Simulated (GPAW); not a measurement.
# Calculated records

```
Dielectric function and optical constants of SnS2 (Berndtite-2T)
1.0
     3.63900    0.00000    0.00000
    -1.81950    3.15147    0.00000
     0.00000    0.00000    5.86800
Sn S
1 2
Direct
  0.00000 0.00000 0.00000
  0.66667 0.33333 0.75000
  0.33333 0.66667 0.25000
# method: DFT, PBE, plane-wave PAW (GPAW data sets), scalar-relativistic, RPA, optical limit (and 2 further levels or steps)
# program: GPAW 26.7.0
# settings of one run: response mesh 12×12×5, line width 0.15 eV, local field cutoff 50 eV, cutoff 500 eV, RPA kernel
# cost: 3 runs, 3.1 min in all on 1 thread of Arm Neoverse V1, shared host (the runs of this entry)
# notes: The database entry behind the starting cell differs from later determinations by our own check (c about 0.5 % short). Excitons and phonon-assisted transitions are missing; PBE gaps are as a rule too small, which pulls the onset down and ε∞ up. Distinct maxima of Im ε, read by a parabola through the highest points, lie at 4.90 eV (13), 5.51 eV (14) and 8.92 eV (4.0) for E ∥ x. Spin-orbit coupling is left out although heavy atoms are present.
# electronic dielectric constant ε∞, mean over x, y and z (by symmetry where fewer were run) (RPA): 7.21
# main peak of Im epsilon, first axis: 5.51 eV
```

[Machine, clock and banner lines and Python warnings are left out of the logs.]

[Logs are printed without paths, hosts, clocks, repeated set-up lines and the standing remarks that a program may print on its own settings, such as how far it seeks lower states.]

[Hosts, paths, dates, database ids (printed as entryN), source tags and the programs' standing remarks are cut or masked in the printed files.]
